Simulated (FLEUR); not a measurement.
# KMnF3: parallel and opposed starts, part 3 of 3

Wanted: the moments of KMnF3 and the energy of each order that was tried.

FLEUR MaX-R8.1; PBE with U = 4 eV on Mn d; all-electron FLAPW, Dirac cores, scalar-relativistic bands.

So far, largest spin moment in the muffin-tin sphere (μB): step 2 (run 1 (ferro +)) 4.72; step 3 (start 2: antiferro q=(0,1/2,1/2) +-) 4.70; step 4 (run 3 (antiferro q=(1/2,1/2,1/2) +-)) 4.69.

## (5) Start 4: antiferro q=(0,0,1/2) +-

Reversing part of the moments tests the sign of the couplings between them.

The cell is doubled to 10 atoms to hold this order. The mesh is halved along the doubled vector, so that both cells sample the same points. The k list default-1 (kpts.xml, not shown) is a Γ-centred 6×6×3 mesh.

inp.xml

```
<?xml version="1.0" encoding="UTF-8" standalone="no"?>
<fleurInput fleurInputVersion="0.39">
   <comment>
      KMnF3
   </comment>
   <calculationSetup>
      <cutoffs Kmax="4.32" Gmax="13.0" GmaxXC="13.0" numbands="0"/>
      <scfLoop itmax="120" minDistance="0.0001" maxIterBroyd="15" imix="Anderson" alpha="0.05" precondParam="0.0" spinf="2.0" sdNocoIR="T"/>
      <coreElectrons ctail="T" frcor="F" kcrel="0" coretail_lmax="0"/>
      <xcFunctional name="pbe" relativisticCorrections="F"/>
      <magnetism jspins="2"/>
      <soc l_soc="F" theta="0.0" phi="0.0" spav="F"/>
      <expertModes spex="0" secvar="F"/>
      <geometryOptimization l_f="F" forcealpha="1.0" forcemix="BFGS" epsdisp="0.00001" epsforce="0.00001"/>
      <ldaU l_linMix="F" mixParam="0.05" spinf="1.0"/>
   </calculationSetup>
   <cell>
      <bzIntegration valenceElectrons="90.0" mode="hist" fermiSmearingEnergy="0.00183747">
         <kPointListSelection listName="default-1"/>
         <xi:include xmlns:xi="http://www.w3.org/2001/XInclude" href="kpts.xml"> </xi:include>
      </bzIntegration>
      <xi:include xmlns:xi="http://www.w3.org/2001/XInclude" href="sym.xml"> </xi:include>
      <bulkLattice scale="1.0">
         <bravaisMatrix>
            <row-1>    7.9166296537867797     0.0000000000000000     0.0000000000000000</row-1>
            <row-2>    0.0000000000000000     7.9166296537867797     0.0000000000000000</row-2>
            <row-3>    0.0000000000000000     0.0000000000000000    15.8332593075735595</row-3>
         </bravaisMatrix>
      </bulkLattice>
   </cell>
   <atomSpecies>
      <species name="Potassium (K)" element="K" atomicNumber="19">
         <mtSphere radius="2.8" gridPoints="925" logIncrement="0.013"/>
         <atomicCutoffs lmax="10" lnonsphr="8"/>
         <electronConfig flipSpins="F">
            <coreConfig>(1s1/2) (2s1/2) (2p1/2) (2p3/2)</coreConfig>
            <valenceConfig>(3s1/2) (3p1/2) (3p3/2) (4s1/2)</valenceConfig>
            <stateOccupation state="(4s1/2)" spinUp="0.500000" spinDown="0.500000"/>
         </electronConfig>
         <energyParameters s="4" p="4" d="3" f="4"/>
         <lo type="SCLO" l="0" n="3" eDeriv="0"/>
         <lo type="SCLO" l="1" n="3" eDeriv="0"/>
      </species>
      <species name="Manganese 4.502" element="Mn" atomicNumber="25">
         <mtSphere radius="2.47" gridPoints="817" logIncrement="0.015"/>
         <atomicCutoffs lmax="10" lnonsphr="8"/>
         <electronConfig flipSpins="F">
            <coreConfig>(1s1/2) (2s1/2) (2p1/2) (2p3/2)</coreConfig>
            <valenceConfig>(3s1/2) (3p1/2) (3p3/2) (4s1/2) (3d3/2) (3d5/2)</valenceConfig>
            <stateOccupation state="(3d3/2)" spinUp="1.751" spinDown="0.249"/>
            <stateOccupation state="(3d5/2)" spinUp="3.0" spinDown="0.0"/>
         </electronConfig>
         <energyParameters s="4" p="4" d="3" f="4"/>
         <ldaU l="2" U="4.0" J="0.0" l_amf="F"/>
         <lo type="SCLO" l="0" n="3" eDeriv="0"/>
         <lo type="SCLO" l="1" n="3" eDeriv="0"/>
      </species>
      <species name="Manganese -4.502" element="Mn" atomicNumber="25">
         <mtSphere radius="2.47" gridPoints="817" logIncrement="0.015"/>
         <atomicCutoffs lmax="10" lnonsphr="8"/>
         <electronConfig flipSpins="F">
            <coreConfig>(1s1/2) (2s1/2) (2p1/2) (2p3/2)</coreConfig>
            <valenceConfig>(3s1/2) (3p1/2) (3p3/2) (4s1/2) (3d3/2) (3d5/2)</valenceConfig>
            <stateOccupation state="(3d3/2)" spinUp="0.249" spinDown="1.751"/>
            <stateOccupation state="(3d5/2)" spinUp="0.0" spinDown="3.0"/>
         </electronConfig>
         <energyParameters s="4" p="4" d="3" f="4"/>
         <ldaU l="2" U="4.0" J="0.0" l_amf="F"/>
         <lo type="SCLO" l="0" n="3" eDeriv="0"/>
         <lo type="SCLO" l="1" n="3" eDeriv="0"/>
      </species>
      <species name="Fluorine (F)" element="F" atomicNumber="9">
         <mtSphere radius="1.39" gridPoints="461" logIncrement="0.023"/>
         <atomicCutoffs lmax="6" lnonsphr="4"/>
         <electronConfig flipSpins="F">
            <coreConfig>(1s1/2)</coreConfig>
            <valenceConfig>(2s1/2) (2p1/2) (2p3/2)</valenceConfig>
            <stateOccupation state="(2p1/2)" spinUp="0.833333" spinDown="0.833333"/>
            <stateOccupation state="(2p3/2)" spinUp="1.666667" spinDown="1.666667"/>
         </electronConfig>
         <energyParameters s="2" p="2" d="3" f="4"/>
      </species>
   </atomSpecies>
   <atomGroups>
      <atomGroup species="Potassium (K)">
         <relPos label="                   1">1.000/2.000 1.000/2.000 1.000/4.000</relPos>
         <relPos label="                   2">1.000/2.000 1.000/2.000 -1.000/4.000</relPos>
         <force calculate="T" relaxXYZ="TTT"/>
      </atomGroup>
      <atomGroup species="Manganese 4.502">
         <relPos label="                   3">.0000000000 .0000000000 .0000000000</relPos>
         <force calculate="T" relaxXYZ="TTT"/>
      </atomGroup>
      <atomGroup species="Manganese -4.502">
         <relPos label="                   4">.0000000000 .0000000000 1.000/2.000</relPos>
         <force calculate="T" relaxXYZ="TTT"/>
      </atomGroup>
      <atomGroup species="Fluorine (F)">
         <relPos label="                   5">1.000/2.000 .0000000000 .0000000000</relPos>
         <relPos label="                   7">.0000000000 1.000/2.000 .0000000000</relPos>
         <force calculate="T" relaxXYZ="TTT"/>
      </atomGroup>
      <atomGroup species="Fluorine (F)">
         <relPos label="                   6">1.000/2.000 .0000000000 1.000/2.000</relPos>
         <relPos label="                   8">.0000000000 1.000/2.000 1.000/2.000</relPos>
         <force calculate="T" relaxXYZ="TTT"/>
      </atomGroup>
      <atomGroup species="Fluorine (F)">
         <relPos label="                   9">.0000000000 .0000000000 1.000/4.000</relPos>
         <relPos label="                  10">.0000000000 .0000000000 -1.000/4.000</relPos>
         <force calculate="T" relaxXYZ="TTT"/>
      </atomGroup>
   </atomGroups>
   <output dos="F" band="F" slice="F">
      <bandDOS minEnergy="-.5*Htr" maxEnergy="0.5*Htr" sigma="0.015" storeEVData="T"/>
      <plotting iplot="0" polar="F">
         <plot TwoD="T" vec1="  1.0  0.0  0.0" vec2="  0.0  1.0  0.0" vec3="  0.0  0.0  1.0" zero="  0.0  0.0  0.0" file="plot"/>
      </plotting>
      <moessbauerParams electricFieldGradient="F" isomerShift="F" coreHyperfine="F" valenceHyperfine="F"/>
   </output>
</fleurInput>
```

crystal.txt

```
KMnF3
&input film=F cartesian=F /
4.18930000000  0.00000000000  0.00000000000
0.00000000000  4.18930000000  0.00000000000
0.00000000000  0.00000000000  8.37860000000
1.8897261246
1.0 1.0 1.0

10
19 0.50000000000  0.50000000000  0.25000000000
19 0.50000000000  0.50000000000  0.75000000000
25 0.00000000000  0.00000000000  0.00000000000 : 4.502
25 0.00000000000  0.00000000000  0.50000000000 : -4.502
9 0.50000000000  0.00000000000  0.00000000000
9 0.50000000000  0.00000000000  0.50000000000
9 0.00000000000  0.50000000000  0.00000000000
9 0.00000000000  0.50000000000  0.50000000000
9 0.00000000000  0.00000000000  0.25000000000
9 0.00000000000  0.00000000000  0.75000000000

&kpt div1=6 div2=6 div3=3 gamma=T /
```

Run with:

```console
> OMP_NUM_THREADS=1 inpgen -f crystal.txt > inpgen.log  # inp.xml is then edited as shown
> OMP_NUM_THREADS=1 mpirun -n 4 fleur_MPI > fleur.log
```

Output:

```text
[banner, memory and clock lines left out]
Welcome to FLEUR        (www.flapw.de)
      MaX-Release 8.1          (www.max-centre.eu)

 ========== k-point set info ==========
 Selected k-point list: default-1
 k-point list type: mesh
 6 x 6 x 3
 Number of k points: 20

 [... set-up left out ...]
 no density matrix found ... skipping LDA+U
 Reset of history
 Iteration:     1   Distance:      13.27849494 me/bohr^3
 Iteration:     2   Distance:      11.93958754 me/bohr^3
 Iteration:     3   Distance:      10.50299727 me/bohr^3
 Iteration:     4   Distance:       5.81589610 me/bohr^3
[...]
[... left out ...]
            <freeEnergy value="-4121.1923476777"/>
            <extrapolationTo0K value="-4121.1923476777"/>
         </totalEnergy>
         [... left out ...]
         <ldaUDensityMatrixConvergence>
            <distance spin="1" distance="0.000001"/>
            <distance spin="2" distance="0.000001"/>
         </ldaUDensityMatrixConvergence>
         <densityConvergence units="me/bohr^3">
            <chargeDensity spin="1" distance="0.0000289913"/>
            <chargeDensity spin="2" distance="0.0000289920"/>
            <overallChargeDensity distance="0.0000481952"/>
            <spinDensity distance="0.0000322379"/>
         </densityConvergence>
      </iteration>
```

Run time: 3.2 min. Hardware: 4 MPI ranks of Intel Xeon Platinum 8488C (Sapphire Rapids), shared host; peak memory 0.77 GiB; 13 min of CPU time.

This step gave:

| Item | Value |
| --- | --- |
| free energy | -112143.3568 eV |
| program's band gap on this mesh (in a metal only a level spacing) | 2.959 eV |
| magnetization | 0 μB |
| final state | antiferromagnetic |
| largest moment | 4.711 μB |

It lies 10.4 meV a seeded atom under the first start, and its largest moment is 4.71 μB against 4.72 μB.

## (6) Order 5, typed as no spin polarisation

A spinless run shows what the cell costs with no moments; under a U that can hold a penalty on part-filled orbitals beside the lost exchange.

The k list default-1 (kpts.xml, not shown) is a Γ-centred 6×6×6 mesh.

inp.xml

```
<?xml version="1.0" encoding="UTF-8" standalone="no"?>
<fleurInput fleurInputVersion="0.39">
   <comment>
      KMnF3
   </comment>
   <calculationSetup>
      <cutoffs Kmax="4.32" Gmax="13.0" GmaxXC="13.0" numbands="0"/>
      <scfLoop itmax="120" minDistance="0.0001" maxIterBroyd="15" imix="Anderson" alpha="0.05" precondParam="0.0" spinf="2.0" sdNocoIR="T"/>
      <coreElectrons ctail="T" frcor="F" kcrel="0" coretail_lmax="0"/>
      <xcFunctional name="pbe" relativisticCorrections="F"/>
      <magnetism jspins="1"/>
      <soc l_soc="F" theta="0.0" phi="0.0" spav="F"/>
      <expertModes spex="0" secvar="F"/>
      <geometryOptimization l_f="F" forcealpha="1.0" forcemix="BFGS" epsdisp="0.00001" epsforce="0.00001"/>
      <ldaU l_linMix="F" mixParam="0.05" spinf="1.0"/>
   </calculationSetup>
   <cell>
      <bzIntegration valenceElectrons="45.0" mode="hist" fermiSmearingEnergy="0.00183747">
         <kPointListSelection listName="default-1"/>
         <xi:include xmlns:xi="http://www.w3.org/2001/XInclude" href="kpts.xml"> </xi:include>
      </bzIntegration>
      <xi:include xmlns:xi="http://www.w3.org/2001/XInclude" href="sym.xml"> </xi:include>
      <bulkLattice scale="1.0">
         <bravaisMatrix>
            <row-1>    7.9166296537867797     0.0000000000000000     0.0000000000000000</row-1>
            <row-2>    0.0000000000000000     7.9166296537867797     0.0000000000000000</row-2>
            <row-3>    0.0000000000000000     0.0000000000000000     7.9166296537867797</row-3>
         </bravaisMatrix>
      </bulkLattice>
   </cell>
   <atomSpecies>
      <species name="Potassium (K)" element="K" atomicNumber="19">
         <mtSphere radius="2.8" gridPoints="925" logIncrement="0.013"/>
         <atomicCutoffs lmax="10" lnonsphr="8"/>
         <electronConfig flipSpins="F">
            <coreConfig>(1s1/2) (2s1/2) (2p1/2) (2p3/2)</coreConfig>
            <valenceConfig>(3s1/2) (3p1/2) (3p3/2) (4s1/2)</valenceConfig>
            <stateOccupation state="(4s1/2)" spinUp="0.500000" spinDown="0.500000"/>
         </electronConfig>
         <energyParameters s="4" p="4" d="3" f="4"/>
         <lo type="SCLO" l="0" n="3" eDeriv="0"/>
         <lo type="SCLO" l="1" n="3" eDeriv="0"/>
      </species>
      <species name="Manganese (Mn)" element="Mn" atomicNumber="25">
         <mtSphere radius="2.47" gridPoints="817" logIncrement="0.015"/>
         <atomicCutoffs lmax="10" lnonsphr="8"/>
         <electronConfig flipSpins="F">
            <coreConfig>(1s1/2) (2s1/2) (2p1/2) (2p3/2)</coreConfig>
            <valenceConfig>(3s1/2) (3p1/2) (3p3/2) (4s1/2) (3d3/2) (3d5/2)</valenceConfig>
            <stateOccupation state="(3d3/2)" spinUp="1.000000" spinDown="1.000000"/>
            <stateOccupation state="(3d5/2)" spinUp="1.500000" spinDown="1.500000"/>
         </electronConfig>
         <energyParameters s="4" p="4" d="3" f="4"/>
         <ldaU l="2" U="4.0" J="0.0" l_amf="F"/>
         <lo type="SCLO" l="0" n="3" eDeriv="0"/>
         <lo type="SCLO" l="1" n="3" eDeriv="0"/>
      </species>
      <species name="Fluorine (F)" element="F" atomicNumber="9">
         <mtSphere radius="1.39" gridPoints="461" logIncrement="0.023"/>
         <atomicCutoffs lmax="6" lnonsphr="4"/>
         <electronConfig flipSpins="F">
            <coreConfig>(1s1/2)</coreConfig>
            <valenceConfig>(2s1/2) (2p1/2) (2p3/2)</valenceConfig>
            <stateOccupation state="(2p1/2)" spinUp="0.833333" spinDown="0.833333"/>
            <stateOccupation state="(2p3/2)" spinUp="1.666667" spinDown="1.666667"/>
         </electronConfig>
         <energyParameters s="2" p="2" d="3" f="4"/>
      </species>
   </atomSpecies>
   <atomGroups>
      <atomGroup species="Potassium (K)">
         <relPos label="                   1">1.000/2.000 1.000/2.000 1.000/2.000</relPos>
         <force calculate="T" relaxXYZ="TTT"/>
      </atomGroup>
      <atomGroup species="Manganese (Mn)">
         <relPos label="                   2">.0000000000 .0000000000 .0000000000</relPos>
         <force calculate="T" relaxXYZ="TTT"/>
      </atomGroup>
      <atomGroup species="Fluorine (F)">
         <relPos label="                   3">1.000/2.000 .0000000000 .0000000000</relPos>
         <relPos label="                   4">.0000000000 1.000/2.000 .0000000000</relPos>
         <relPos label="                   5">.0000000000 .0000000000 1.000/2.000</relPos>
         <force calculate="T" relaxXYZ="TTT"/>
      </atomGroup>
   </atomGroups>
   <output dos="F" band="F" slice="F">
      <bandDOS minEnergy="-.5*Htr" maxEnergy="0.5*Htr" sigma="0.015" storeEVData="T"/>
      <plotting iplot="0" polar="F">
         <plot TwoD="T" vec1="  1.0  0.0  0.0" vec2="  0.0  1.0  0.0" vec3="  0.0  0.0  1.0" zero="  0.0  0.0  0.0" file="plot"/>
      </plotting>
      <moessbauerParams electricFieldGradient="F" isomerShift="F" coreHyperfine="F" valenceHyperfine="F"/>
   </output>
</fleurInput>
```

crystal.txt

```
KMnF3
&input film=F cartesian=F /
4.18930000000  0.00000000000  0.00000000000
0.00000000000  4.18930000000  0.00000000000
0.00000000000  0.00000000000  4.18930000000
1.8897261246
1.0 1.0 1.0

5
19 0.50000000000  0.50000000000  0.50000000000
25 0.00000000000  0.00000000000  0.00000000000
9 0.50000000000  0.00000000000  0.00000000000
9 0.00000000000  0.50000000000  0.00000000000
9 0.00000000000  0.00000000000  0.50000000000

&kpt div1=6 div2=6 div3=6 gamma=T /
```

Output:

```text
[banner, memory and clock lines left out]
Welcome to FLEUR        (www.flapw.de)
      MaX-Release 8.1          (www.max-centre.eu)

 ========== k-point set info ==========
 Selected k-point list: default-1
 k-point list type: mesh
 6 x 6 x 6
 Number of k points: 20

 [... set-up left out ...]
 no density matrix found ... skipping LDA+U
 Reset of history
 Iteration:     1   Distance:      25.79934264 me/bohr^3
 Iteration:     2   Distance:      26.10895919 me/bohr^3
 Iteration:     3   Distance:      24.49630878 me/bohr^3
 Iteration:     4   Distance:      13.20276637 me/bohr^3
[...]
<sumOfEigenvalues value="    -1168.1667820176">
               <coreElectrons value="-1147.2079486736"/>
               <valenceElectrons value="-20.9588333440"/>
            </sumOfEigenvalues>
         [... left out ...]
            <freeEnergy value="-2060.4168477151"/>
            <extrapolationTo0K value="-2060.4157061156"/>
         </totalEnergy>
         [... left out ...]
         <ldaUDensityMatrixConvergence>
            <distance spin="1" distance="0.000001"/>
         </ldaUDensityMatrixConvergence>
         <densityConvergence units="me/bohr^3">
            <chargeDensity spin="1" distance="0.0000409835"/>
         </densityConvergence>
      </iteration>
```

It took 20 s on 4 MPI ranks; peak memory 0.3 GiB; 80 s of CPU time.

Numbers from this step:

```yaml
free_energy: -56066.7987 eV
program_s_band_gap_on_this_mesh_in_a_metal_only_a_level_spacing: 0.004153 eV
final_state: non-magnetic (no spin polarisation)
```

It lies 4869 meV a seeded atom over the first start.

## (7) Energies of the orders

Free energies are divided by the number of seeded atoms, so that cells of unlike size compare. Wavevectors q in the names are fractions of the primitive cell's reciprocal vectors.

Orders:

```tsv
start	final state	typed order kept	energy over the lowest (meV a seeded atom)	largest sphere moment (μB)	net moment (μB a primitive cell)	mesh matched	CPU time (s)
ferro +	ferromagnetic	yes	28.5	4.725	5	yes	127.4
antiferro q=(0,1/2,1/2) +-	antiferromagnetic	yes	8.721	4.698	0	yes	1278
antiferro q=(1/2,1/2,1/2) +-	antiferromagnetic	yes	0	4.685	0	yes	735.7
antiferro q=(0,0,1/2) +-	antiferromagnetic	yes	18.13	4.711	0	yes	768.9
no spin polarisation	non-magnetic	-	4898	0	0	yes	80.15
```

## (8) What came out

```json
{
 "lowest state found": "antiferromagnetic (typed antiferro q=(1/2,1/2,1/2) +-)",
 "largest site spin moment": "4.69 μB",
 "next finished state": "antiferromagnetic, 8.72 meV a seeded atom higher",
 "spinless run over the lowest (under a U no clean measure of the moments)": "4898 meV a seeded atom"
}
```

The lowest state found is antiferromagnetic, reached from the start antiferro q=(1/2,1/2,1/2) +-, with moments up to 4.69 μB. The next finished state costs 8.7 meV a seeded atom. Under a U a spinless run can be left with part-filled orbitals, which the U penalises, or fall into a low-spin state, so its energy is no clean measure of what the moments gain. Only 5 starts were tried; other patterns of signs, canted and longer-period orders were not.

[Logs and program files are shortened in this print: banners, set-up blocks, solver, clock and traceback lines can be left out without a mark of their own.]

[Logs are printed without paths, hosts, clocks, repeated set-up lines and the standing remarks that a program may print on its own settings, such as how far it seeks lower states.]

[Hosts, paths, dates, database ids (printed as entryN), source tags and the programs' standing remarks are cut or masked in the printed files.]

[Where a cell is said to come from a database of computed structures, the database is the Materials Project.]
